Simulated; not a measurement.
**Al_i (6-fold void) in AlN (P6_3mc), charge +2**

One charge state (+2) of a self-interstitial in AlN (P6_3mc), run in a cell of 72 host atoms with 1 Al put in.

Program: an electronic-structure code. Level of theory: plane-wave PAW DFT, r2SCAN; relaxation and single points of a defect supercell at fixed charge in a uniform background. Results are calculated unless marked as measured.

### Step 1. The structure

The cell holds 73 atoms: 37 Al and 36 N. Cell: a = 9.320 Å, b = 9.320 Å, c = 9.957 Å, α = 90.0°, β = 90.0°, γ = 120.0°. It derives from AlN (space group P6_3mc). Nearest the centre at fractional (0.768, 0.717, 0.095): Al73 at 0.00 Å, N71 at 1.82 Å, Al65 at 1.82 Å, N60 at 1.82 Å, Al62 at 1.82 Å, N68 at 1.82 Å, Al70 at 1.82 Å, Al33 at 2.78 Å. The cell carries charge +2.

Structure file:

```xyz
73
Lattice="9.3201 0.0000 0.0000 -4.6600 8.0714 0.0000 0.0000 0.0000 9.9571" Properties=species:S:1:pos:R:3 pbc="T T T"
Al    1.5533    0.8968    2.4853
Al    0.0000    1.7937    4.9746
N     1.5533    0.8968    4.3851
N     0.0000    1.7937    1.8958
Al    1.5533    0.8968    7.4639
Al    0.0000    1.7937    9.9532
N     1.5533    0.8968    9.3637
N     0.0000    1.7937    6.8744
Al    0.0000    3.5873    2.4853
Al   -1.5533    4.4841    4.9746
N     0.0000    3.5873    4.3851
N    -1.5533    4.4841    1.8958
Al    0.0000    3.5873    7.4639
Al   -1.5533    4.4841    9.9532
N     0.0000    3.5873    9.3637
N    -1.5533    4.4841    6.8744
Al   -1.5533    6.2778    2.4853
Al   -3.1067    7.1746    4.9746
N    -1.5533    6.2778    4.3851
N    -3.1067    7.1746    1.8958
Al   -1.5533    6.2778    7.4639
Al   -3.1067    7.1746    9.9532
N    -1.5533    6.2778    9.3637
N    -3.1067    7.1746    6.8744
Al    4.6600    0.8968    2.4853
Al    3.1067    1.7937    4.9746
N     4.6600    0.8968    4.3851
N     3.1067    1.7937    1.8958
Al    4.6600    0.8968    7.4639
Al    3.1067    1.7937    9.9532
N     4.6600    0.8968    9.3637
N     3.1067    1.7937    6.8744
Al    3.1067    3.5873    2.4853
Al    1.5533    4.4841    4.9746
N     3.1067    3.5873    4.3851
N     1.5533    4.4841    1.8958
Al    3.1067    3.5873    7.4639
Al    1.5533    4.4841    9.9532
N     3.1067    3.5873    9.3637
N     1.5533    4.4841    6.8744
Al    1.5533    6.2778    2.4853
Al    0.0000    7.1746    4.9746
N     1.5533    6.2778    4.3851
N     0.0000    7.1746    1.8958
Al    1.5533    6.2778    7.4639
Al    0.0000    7.1746    9.9532
N     1.5533    6.2778    9.3637
N     0.0000    7.1746    6.8744
Al    7.7667    0.8968    2.4853
Al    6.2134    1.7937    4.9746
N     7.7667    0.8968    4.3851
N     6.2134    1.7937    1.8958
Al    7.7667    0.8968    7.4639
Al    6.2134    1.7937    9.9532
N     7.7667    0.8968    9.3637
N     6.2134    1.7937    6.8744
Al    6.2134    3.5873    2.4853
Al    4.6600    4.4841    4.9746
N     6.2134    3.5873    4.3851
N     4.6600    4.4841    1.8958
Al    6.2134    3.5873    7.4639
Al    4.6600    4.4841    9.9532
N     6.2134    3.5873    9.3637
N     4.6600    4.4841    6.8744
Al    4.6600    6.2778    2.4853
Al    3.1067    7.1746    4.9746
N     4.6600    6.2778    4.3851
N     3.1067    7.1746    1.8958
Al    4.6600    6.2778    7.4639
Al    3.1067    7.1746    9.9532
N     4.6600    6.2778    9.3637
N     3.1067    7.1746    6.8744
Al    3.8171    5.7911    0.9459
```

Known beforehand: the electronic dielectric constant, (4.48, 4.48, 4.71), and the static one, (8.13, 8.13, 9.66), from a response run on this crystal (DFPT, PBEsol) at that run's own cell.

The cell's shortest repeat is 9.3 Å.

Spin is on, and the cell's moment is fixed at 1 μB.

### Step 2. Geometry, r2SCAN

Random displacements of about 0.05 Å break the site symmetry at the start, so that the relaxation can reach a distorted minimum if there is one. Forces are taken at one point at (¼, ¼, ¼). The cell holds 2 electrons fewer than the neutral one, with a uniform background that keeps it neutral on the whole. The electron count is odd, so at least one spin is unpaired; this run locks the moment at 1 μB.

Contents of qp2_M1.relax/input.yaml:

```yaml
crystal:
  lattice:
    - [3.10669606, 3.0e-08, 0.0]
    - [-1.55334806, 2.6904777, 0.0]
    - [0.0, 0.0, 4.97856035]
  atoms:
    - { symbol: Al, position: [0.66666667, 0.33333333, 0.49920451] }
    - { symbol: Al, position: [0.33333333, 0.66666667, 0.99920451] }
    - { symbol: "N", position: [0.66666667, 0.33333333, 0.88079549] }
    - { symbol: "N", position: [0.33333333, 0.66666667, 0.38079549] }
  supercell: [3, 3, 2]
  defects:
    - { interstitial: { symbol: Al, position: [0.768304, 0.717485, 0.095] } }
total_charge: 2
basis:
  ecutwfc: 500
  xc_grid: 2
hamiltonian:
  xc: r2scan
kpoints:
  mp_grid: { grid: [1, 1, 1], shift: [0.25, 0.25, 0.25] }
magnetization:
  spin_polarized: true
  initial_magnetization: 1
  spin_locking: { lock_magnetization: hard }
scf:
  occupations: { method: fixed }
  max_iter: 60
output:
  forces: true
  charged_corrections: { epsilon: [4.48, 4.48, 4.71], static_epsilon: [8.13, 8.13, 9.66] }
relax:
  f_tol: 0.02
  max_steps: 80
  random_displacement: { amplitude: 0.05, seed: 9110 }
checkpoint:
  write: "../qp2_M1.relax.run"
  compress: false
  write_wavefunctions: true
  write_every: 100000
```

Run with:

```
> dft run input.yaml --threads 4 --pin off --max-ram 7536MiB --backend cpu --events-out ev --progress --plain --runs-dir out
```

Numbers of over 12 decimals in the logs are rounded to 6 here.

What it wrote:

```text
[... repeated set-up lines and file paths are left out, and long positions are rounded to six places ...]
Warning: This run holds its total moment fixed (magnetization.spin_locking.lock_magnetization: hard) and mixes its density by anderson or broyden (scf.mixing.algorithm, typed or taken by auto). [...]
Engine: dft, aarch64-unknown-linux-gnu
Pseudopotentials: kind: paw
Pseudopotential: Al, paw, valence charge 3, recommended cutoff 500 eV (meta_gga), Al.paw
Pseudopotential: N, paw, valence charge 5, recommended cutoff 500 eV (meta_gga), N.paw
Functional definition: r2SCAN
  parameter k0 = 0.174
  parameter k1 = 0.065
  parameter a1 = 4.9479
  exchange = r2scan_x(k0 = k0, k1 = k1, a1 = a1)
  correlation = r2scan_c
Crystal: 73 atoms, lattice volume = 749.039 Å³
Basis set: ecut = 500 eV, 18913 PW (Γ), exchange–correlation on 144×144×150 points (8 copies of the dense FFT grid, shifted against one another)
Bands: 218, of which v1, the nominal top of the filled ones, is band 145 counted from 1 (144 counted from 0)
Symmetry: 1 space group operations
k-points: 1
Non-local potential: Al, projectors of the file, l = 0: 2, l = 1: 2, l = 2: 1
Non-local potential: N, projectors of the file, l = 0: 2, l = 1: 2, l = 2: 1
PAW form: soft (Blöchl's): semilocal exchange-correlation on the pseudo side does not see the compensation charge
PAW frozen core: Al, regenerated for the run's functional (the file was generated under x = pbe(κ = 0.804, μ = 0.219515), c = pbe(β = 0.066725))
PAW frozen core: N, regenerated for the run's functional (the file was generated under x = pbe(κ = 0.804, μ = 0.219515), c = pbe(β = 0.066725))
PAW one-centre angular grid: Al, 302 points (default); XC on 160 Gauss nodes
PAW one-centre angular grid: N, 302 points (default); XC on 160 Gauss nodes
Initial density: superposition of atomic densities (chi_scale 0.1, normalization cell, long waves kept (reshape's long-wave potential 0.18 eV rms))
Starting moments: Σ|m| = 1 μB on 73 of 73 sites
Initial wavefunctions: pseudopotential atomic-orbital guess
Functional: x = r2scan, c = r2scan; τ floored in thin density (d = 2e-4 eV/Å³)
SCF iter   1: F=—  HF=-34007.668947 eV  |F-HF|=—  |Δ(HF+E_count)|=         —  Δρ=7.07e-2 (↑7.07e-2 ↓7.06e-2)  dr2=1.84e2  dr2_τ=5.38e0  dr2_m=1.43e-1  M=1.000 μB ∫|m|=1.013 μB  β_m=1.20  ethr=3.10e-3  ⟨swp⟩=5.0  Hψ=1504  notcnv=0  defer=140
preconditioner: auto → Resta (q_TF=auto, 2.328 Å⁻¹)  ε∞=3.3  [insulator: Δε(μ)=1.187 eV  Ē_g=15.295 eV  n_scr=156 (ndim 8)  ℏωp=23.1 eV  f_vac=0.000  ε∞_Penn≈3.3]
spin=Collinear: Resta preconditioning applied to the charge; magnetization (m = ρ↑ − ρ↓) channel mixes plain (no charge-response kernel on spin).
SCF iter   2: F=—  HF=-33970.731500 eV  |F-HF|=—  |Δ(HF+E_count)|=    3.69e1  Δρ=3.60e-2 (↑3.60e-2 ↓3.60e-2)  dr2=4.91e1  dr2_τ=4.70e-1  dr2_m=2.65e-3  M=1.000 μB ∫|m|=1.108 μB  β_m=1.20  ethr=3.10e-3  ⟨swp⟩=3.0  Hψ=754  notcnv=0  defer=143  κ⁻¹=1.0e0(r=1)
SCF iter   3: F=—  HF=-33965.090723 eV  |F-HF|=—  |Δ(HF+E_count)|=    5.64e0  Δρ=1.80e-2 (↑1.80e-2 ↓1.80e-2)  dr2=6.38e0  dr2_τ=6.55e-2  dr2_m=1.58e-3  M=1.000 μB ∫|m|=1.128 μB  β_m=1.20  ethr=3.10e-3  ⟨swp⟩=3.0  Hψ=677  notcnv=0  defer=142  κ⁻¹=6.3e-2(r=2)
SCF iter   4: F=—  HF=-33965.677926 eV  |F-HF|=—  |Δ(HF+E_count)|=   5.87e-1  Δρ=1.20e-2 (↑1.20e-2 ↓1.20e-2)  dr2=2.25e0  dr2_τ=3.28e-2  dr2_m=4.11e-4  M=1.000 μB ∫|m|=1.117 μB  β_m=1.20  ethr=2.21e-3  ⟨swp⟩=2.0  Hψ=381  notcnv=0  defer=143  κ⁻¹=6.3e-3(r=3)
SCF iter   5: F=—  HF=-33965.850191 eV  |F-HF|=—  |Δ(HF+E_count)|=   1.72e-1  Δρ=1.58e-3 (↑1.51e-3 ↓1.58e-3)  dr2=5.85e-2  dr2_τ=1.00e-3  dr2_m=6.01e-4  M=1.000 μB ∫|m|=1.102 μB  β_m=1.20  ethr=7.77e-4  ⟨swp⟩=3.0  Hψ=490  notcnv=0  defer=143  κ⁻¹=1.1e-4(r=4)
SCF iter   6: F=—  HF=-33965.847901 eV  |F-HF|=—  |Δ(HF+E_count)|=   2.29e-3  Δρ=8.67e-4 (↑8.67e-4 ↓8.19e-4)  dr2=1.71e-2  dr2_τ=2.13e-4  dr2_m=1.91e-4  M=1.000 μB ∫|m|=1.101 μB  β_m=1.20  ethr=2.02e-5  ⟨swp⟩=3.0  Hψ=559  notcnv=0  defer=143  κ⁻¹=9.8e-5(r=5)
SCF iter   7: F=—  HF=-33965.849575 eV  |F-HF|=—  |Δ(HF+E_count)|=   1.67e-3  Δρ=3.42e-4 (↑3.26e-4 ↓3.42e-4)  dr2=2.06e-3  dr2_τ=2.81e-5  dr2_m=1.23e-5  M=1.000 μB ∫|m|=1.101 μB  β_m=1.20  ethr=5.90e-6  ⟨swp⟩=3.0  Hψ=595  notcnv=0  defer=143  κ⁻¹=1.1e-5(r=6)
SCF iter   8: F=—  HF=-33965.849164 eV  |F-HF|=—  |Δ(HF+E_count)|=   4.11e-4  Δρ=2.21e-4 (↑2.21e-4 ↓2.19e-4)  dr2=8.34e-4  dr2_τ=1.27e-5  dr2_m=3.44e-6  M=1.000 μB ∫|m|=1.101 μB  β_m=1.20  ethr=7.14e-7  ⟨swp⟩=2.5  Hψ=711  notcnv=0  defer=143  κ⁻¹=3.3e-6(r=7)
SCF iter   9: F=—  HF=-33965.849400 eV  |F-HF|=—  |Δ(HF+E_count)|=   2.36e-4  Δρ=5.35e-5 (↑5.14e-5 ↓5.35e-5)  dr2=8.50e-5  dr2_τ=9.38e-7  dr2_m=7.98e-7  M=1.000 μB ∫|m|=1.100 μB  β_m=1.20  ethr=2.89e-7  ⟨swp⟩=2.0  Hψ=585  notcnv=0  defer=143  κ⁻¹=3.4e-7(r=8)
SCF iter  10: F=—  HF=-33965.849401 eV  |F-HF|=—  |Δ(HF+E_count)|=   1.54e-6  Δρ=2.27e-5 (↑2.27e-5 ↓2.17e-5)  dr2=1.01e-5  dr2_τ=2.45e-7  dr2_m=8.48e-8  M=1.000 μB ∫|m|=1.100 μB  β_m=1.20  ethr=2.94e-8  ⟨swp⟩=2.0  Hψ=490  notcnv=0  defer=143  κ⁻¹=4.3e-7(r=8)
SCF iter  11: F=-33965.849398 eV  HF=-33965.849399 eV  |F-HF|=9.96e-7  |Δ(HF+E_count)|=   1.97e-6  Δρ=1.31e-5 (↑1.30e-5 ↓1.31e-5)  dr2=2.24e-6  dr2_τ=7.07e-8  dr2_m=2.21e-8  M=1.000 μB ∫|m|=1.100 μB  ethr=3.46e-9  ⟨swp⟩=3.5  Hψ=1023  notcnv=0
SCF 1 converged in 11 iterations: F = -33965.849398 eV  dr2 = 2.24e-6
  greatest PAW one-centre occupation: 0.810 electrons in one spin orbital (limit 2), on the N atom at site 59 (counted from 0), in its partial waves of l = 0
relax step   1: F+E_penalty+E_count = -33965.84939832 eV  Δ(F+E_penalty+E_count) = +0.000e0 eV  max|allowed force component| = 1.595e1 eV/Å  Δτ_max = 0.0000 Å  (11 SCF iters, dr2 threshold 1.00e-5 eV, accepted)
[... the SCF cycles and remarks between the steps are left out from here to the last step ...]
relax step   2: F+E_penalty+E_count = -33974.85642503 eV  Δ(F+E_penalty+E_count) = -9.007e0 eV  max|allowed force component| = 6.060e0 eV/Å  Δτ_max = 0.1971 Å  (8 SCF iters, dr2 threshold 1.00e-4 eV, accepted)
relax step   3: F+E_penalty+E_count = -33978.10854561 eV  Δ(F+E_penalty+E_count) = -3.252e0 eV  max|allowed force component| = 1.563e0 eV/Å  Δτ_max = 0.1969 Å  (8 SCF iters, dr2 threshold 1.00e-4 eV, accepted)
relax step   4: F+E_penalty+E_count = -33978.73618632 eV  Δ(F+E_penalty+E_count) = -6.276e-1 eV  max|allowed force component| = 1.182e0 eV/Å  Δτ_max = 0.2000 Å  (7 SCF iters, dr2 threshold 1.00e-4 eV, accepted)
[...]
SCF iter   3: F=—  HF=-33979.342600 eV  |F-HF|=—  |Δ(HF+E_count)|=   4.61e-4  Δρ=7.00e-5 (↑7.00e-5 ↓6.96e-5)  dr2=1.52e-4  dr2_τ=1.19e-6  dr2_m=1.08e-7  M=1.000 μB ∫|m|=1.108 μB  β_m=1.20  ethr=4.76e-7  ⟨swp⟩=3.0  Hψ=584  notcnv=0  defer=138  κ⁻¹=2.4e-1(r=2)
SCF iter   4: F=—  HF=-33979.342579 eV  |F-HF|=—  |Δ(HF+E_count)|=   2.07e-5  Δρ=3.65e-5 (↑3.65e-5 ↓3.64e-5)  dr2=1.80e-5  dr2_τ=1.92e-7  dr2_m=1.40e-8  M=1.000 μB ∫|m|=1.108 μB  β_m=1.20  ethr=5.27e-8  ⟨swp⟩=2.0  Hψ=540  notcnv=0  defer=138  κ⁻¹=8.5e-4(r=3)
SCF iter   5: F=—  HF=-33979.342024 eV  |F-HF|=—  |Δ(HF+E_count)|=   5.55e-4  Δρ=7.59e-6 (↑7.36e-6 ↓7.59e-6)  dr2=8.26e-7  dr2_τ=1.72e-8  dr2_m=4.62e-8  M=1.000 μB ∫|m|=1.108 μB  β_m=1.20  ethr=6.23e-9  ⟨swp⟩=2.5  Hψ=595  notcnv=0  defer=138  κ⁻¹=2.0e-4(r=4)
SCF iter   6: F=—  HF=-33979.342025 eV  |F-HF|=—  |Δ(HF+E_count)|=   3.55e-7  Δρ=3.35e-6 (↑3.28e-6 ↓3.35e-6)  dr2=1.72e-7  dr2_τ=3.25e-9  dr2_m=4.01e-9  M=1.000 μB ∫|m|=1.108 μB  β_m=1.20  ethr=2.86e-10  ⟨swp⟩=2.5  Hψ=551  notcnv=0  defer=138  κ⁻¹=8.7e-5(r=5)
SCF iter   7: F=—  HF=-33979.342025 eV  |F-HF|=—  |Δ(HF+E_count)|=   1.31e-7  Δρ=1.70e-6 (↑1.66e-6 ↓1.70e-6)  dr2=3.42e-8  dr2_τ=8.69e-10  dr2_m=4.76e-10  M=1.000 μB ∫|m|=1.108 μB  β_m=1.20  ethr=3.46e-11  ⟨swp⟩=3.5  Hψ=1023  notcnv=0  κ⁻¹=9.0e-6(r=6)
SCF iter   8: F=-33979.342025 eV  HF=-33979.342025 eV  |F-HF|=1.49e-8  |Δ(HF+E_count)|=   6.10e-8  Δρ=1.07e-6 (↑1.07e-6 ↓1.07e-6)  dr2=1.14e-8  dr2_τ=2.76e-10  dr2_m=2.72e-11  M=1.000 μB ∫|m|=1.108 μB  ethr=1.18e-11  ⟨swp⟩=3.0  Hψ=843  notcnv=0
SCF 11 converged in 8 iterations: F = -33979.342025 eV  dr2 = 1.14e-8
relax step  11: F+E_penalty+E_count = -33979.34202498 eV  Δ(F+E_penalty+E_count) = -3.137e-4 eV  max|allowed force component| = 9.653e-3 eV/Å  Δτ_max = 0.0021 Å  (8 SCF iters, accepted)
NSCF: frozen V_eff on 1 k-points
the band table was solved once a step of the walk had ended and its energy, with any forces and stress, was formed, with the checks that follow a solve (2433 applications of the Hamiltonian). They found nothing against the state; [...]
iter 1 solved again at ethr=3.98e-12 eV; its pass at ethr=3.10e-3 eV (dr2=1.15e-8 eV) is discarded
SCF iter   1: F=—  HF=-33979.342025 eV  |F-HF|=—  |Δ(HF+E_count)|=         —  Δρ=1.08e-6 (↑1.08e-6 ↓1.08e-6)  dr2=1.15e-8  dr2_τ=2.77e-10  dr2_m=2.74e-11  M=1.000 μB ∫|m|=1.108 μB  β_m=1.20  ethr=3.98e-12  ⟨swp⟩=1.0  Hψ=1212  notcnv=0
SCF iter   2: F=-33979.342025 eV  HF=-33979.342025 eV  |F-HF|=9.17e-9  |Δ(HF+E_count)|=   6.76e-9  Δρ=7.94e-7 (↑7.93e-7 ↓7.94e-7)  dr2=6.34e-9  dr2_τ=1.59e-10  dr2_m=1.24e-12  M=1.000 μB ∫|m|=1.108 μB  ethr=3.98e-12  ⟨swp⟩=2.0  Hψ=733  notcnv=0
SCF 12 converged in 2 iterations: F = -33979.342025 eV  dr2 = 6.34e-9
NSCF: frozen V_eff on 1 k-points
the band table was solved once a step of the walk had ended and its energy, with any forces and stress, was formed, with the checks that follow a solve (1583 applications of the Hamiltonian). They found nothing against the state; [...]
SCF converged after 2 iterations
Stability not checked: this state was not tested for a lower state beside it, because the mixer in use, unlike msr1, does not test its closes by its own steps (another_mixer; see scf.mixing.algorithm and scf.lower_state_search)
Magnetization: 1.0000 μB (145.0000 up, 144.0000 down)
Absolute magnetization: 1.1161 μB (∫|ρ↑−ρ↓|, with the PAW one-centre terms)
Spin contamination: 0.0045 ħ² per cell (⟨S²⟩ above its minimum at these occupations)
Per-site moments (μB) at R_I (Å): [(-1.0538638520927687e-5, 0.774661), (4.830689875960848e-5, 0.777197), (7.210075162059868e-5, 0.777197), [... 70 left out ...]
Free energy (F): -33979.342025 eV
Harris-Foulkes:  -33979.342025 eV  (|F-HF|=9.17e-9)
Internal energy: -33979.342025 eV  (E = F + TS)
E sigma→0 (E₀):  -33979.342025 eV
Fermi energy:    10.373439 (↑ 10.373439, ↓ 6.886771) eV
--- Per-component energies (eV) ---
  E_band       = 455.747729
  E_kinetic    = 5799.101505
  E_local      = -8041.550780  (includes V_loc(G=0)·N_el)
  E_nonlocal   = 1965.070689
  E_hartree    = 2830.061510
  E_xc         = -3585.891215
  E_vxc        = -4307.523660  (∫ρ·V_xc dr)
  E_paw        = -22162.238794  (= ΣΔE_a)
  E_vpaw       = -850.464537  (= ΣTr[D̂ρ^β])
  E_aug_tail   = 0.000672  (compensation charges beyond the density's cutoff)
  E_vtau       = 230.990851  (kinetic-family band-sum trace: ∫τ·v_τ [+ j·A + Jᵃ·Aᵃ] dr)
  E_ewald      = -10780.607290
  E_core_change = -3.288323  (= ΣΔE_core)
  E_smearing   = -0.000000  (= −TS)
  E_closure    = 0.000000  (closes the sum)
  E_deformation_potential = 35.149634  (in the stress; not in F)
  Σ components = -33979.342025   (vs F -33979.342025, Δ=0.00e0)
--- Forces (eV/Å), atoms counted from 1 ---
  atom   1  Al    -0.00032538     0.00113357     0.00248138
  atom   2  Al     0.00060005     0.00117420     0.00386257
  [... 30 atoms left out ...]
  atom  33  Al    -0.00058278     0.00124763     0.00752727
  [... 5 atoms left out ...]
  atom  39  N     -0.00005221     0.00036452     0.00699831
  [... 1 atom left out ...]
  atom  41  Al     0.00029501    -0.00108256     0.00714018
  [... 18 atoms left out ...]
  atom  60  N     -0.00164687     0.00154366     0.00291947
  [... 1 atom left out ...]
  atom  62  Al    -0.00966580     0.00064528     0.00127225
  [... 2 atoms left out ...]
  atom  65  Al    -0.00260797    -0.00133565     0.00890285
  [... 2 atoms left out ...]
  atom  68  N      0.00051274     0.00099413     0.00324302
  [... 1 atom left out ...]
  atom  70  Al    -0.00400645    -0.00682715     0.00166433
  atom  71  N     -0.00618541    -0.00298563     0.00624905
  [... 1 atom left out ...]
  atom  73  Al     0.00414090     0.00000231    -0.00271124
  max |Σ_I F_I| component: 6.38e-2 eV/Å
--- Charged-cell corrections in eV (Makov–Payne, q = +2.000 e, ε = [8.130, 8.130, 9.660]) ---
  F (periodic)     = -33979.342025  (uncorrected; the corrections below are reported, never added to it)
  E_corr1          = +1.052475  (monopole, q²α_M/2ε̄L, of the cell on which ε is isotropic)
  F Makov-Payne    = -33978.289550  (F + E_corr1; no measured alignment; for a localised charge, not one spread in a band: unchecked)
  no potential alignment in this run, which stands beside a crystal: run the host's input off dft write-host-input, and read the two finished runs by dft place-levels (neither reads a slab, a wire or a sheet, whose cell leaves a vacuum)
--- Band table (eV) ---
  k-point 0 ↑: bands = ["-9.0073", "-8.4603", "-8.2794", "-8.2328", [... 210 left out ...] "17.9791", "18.0447", "18.1034", "18.2188"]
  k-point 0 ↓: bands = ["-8.9465", "-8.4439", "-8.2657", "-8.2074", [... 210 left out ...] "17.9953", "18.0765", "18.1751", "18.2961"]
--- Relaxed structure (11 steps of the walk, 10 accepted, 0 SCFs on fresh bases) ---
  F+E_penalty+E_count = -33979.34202498 eV   max|allowed force component| = 9.653e-3 eV/Å
  atoms:
    - { symbol: Al, position: [0.224346, 0.112012, 0.250593] }
    - { symbol: Al, position: [0.113399, 0.222971, 0.499384] }
    [... 30 atoms left out ...]
    - { symbol: Al, position: [0.546432, 0.423576, 0.268410] }
    [... 5 atoms left out ...]
    - { symbol: N, position: [0.553634, 0.437895, 0.933871] }
    [... 1 atom left out ...]
    - { symbol: Al, position: [0.546881, 0.789446, 0.268323] }
    [... 18 atoms left out ...]
    - { symbol: N, position: [0.775282, 0.560946, 0.195530] }
    [... 1 atom left out ...]
    - { symbol: Al, position: [0.782363, 0.554038, 0.975180] }
    [... 2 atoms left out ...]
    - { symbol: Al, position: [0.912766, 0.789911, 0.268382] }
    [... 2 atoms left out ...]
    - { symbol: N, position: [0.775489, 0.880574, 0.195945] }
    [... 1 atom left out ...]
    - { symbol: Al, position: [0.782317, 0.894814, 0.975347] }
    - { symbol: N, position: [0.898552, 0.782715, 0.933843] }
    [... 1 atom left out ...]
    - { symbol: Al, position: [0.668809, 0.667490, 0.130101] }
```

The job ended after 5.3 min (4 threads of Arm Neoverse V1, shared host; peak memory 2.7 GiB).

Step by step:

| step | energy less that of the first step (eV) | largest force component (eV/Å) |
| --- | --- | --- |
| 1 | 0.0000 | 15.9483 |
| 2 | -9.0070 | 6.0598 |
| 3 | -12.2591 | 1.5632 |
| 4 | -12.8868 | 1.1824 |
| 5 | -13.1342 | 0.9345 |
| 6 | -13.3863 | 0.3702 |
| 7 | -13.4633 | 0.6435 |
| 8 | -13.4899 | 0.2282 |
| 9 | -13.4923 | 0.0273 |
| 10 | -13.4901 | 0.0584 |
| 11 | -13.4926 | 0.0097 |

Relaxation step 10 was tried and not accepted.

The atoms that moved most (Å, from the sites as typed, ahead of the random displacement, the mean shift of all atoms taken out):

| atom | dx | dy | dz | length |
| --- | --- | --- | --- | --- |
| Al73 | -0.699 | -0.406 | 0.340 | 0.877 |
| Al65 | 0.161 | 0.095 | 0.177 | 0.258 |
| Al62 | 0.045 | -0.015 | -0.253 | 0.257 |
| Al70 | 0.010 | 0.045 | -0.251 | 0.256 |
| Al38 | -0.025 | -0.014 | -0.252 | 0.253 |
| Al33 | 0.008 | -0.171 | 0.177 | 0.246 |
| Al41 | -0.140 | 0.092 | 0.177 | 0.243 |
| N71 | 0.062 | 0.037 | -0.075 | 0.105 |

The largest force component ends at 0.0097 eV/Å, within the tolerance of 0.02 eV/Å. The energy fell by 13.49 eV, counted from the randomly displaced start.

Neighbours of Al73 at the end:

| atom | distance (Å) |
| --- | --- |
| N60 | 1.839 |
| N36 | 1.841 |
| N68 | 1.841 |
| Al62 | 2.395 |
| Al38 | 2.396 |
| Al70 | 2.396 |
| Al41 | 2.402 |
| Al33 | 2.403 |
| Al65 | 2.403 |

(Part 1 of 2 ends here.)

[Logs are printed without paths, hosts, clocks, repeated set-up lines and the standing remarks that a program may print on its own settings, such as how far it seeks lower states.]

[Hosts, paths, dates, database ids (printed as entryN), source tags and the programs' standing remarks are cut or masked in the printed files.]

[A defect's name tells the site on which it was built; relaxed atoms can leave that site.]

[For some hosts the program warned that the k-mesh of the response run may be too coarse for force constants and the static dielectric constant; such warnings are not shown here.]
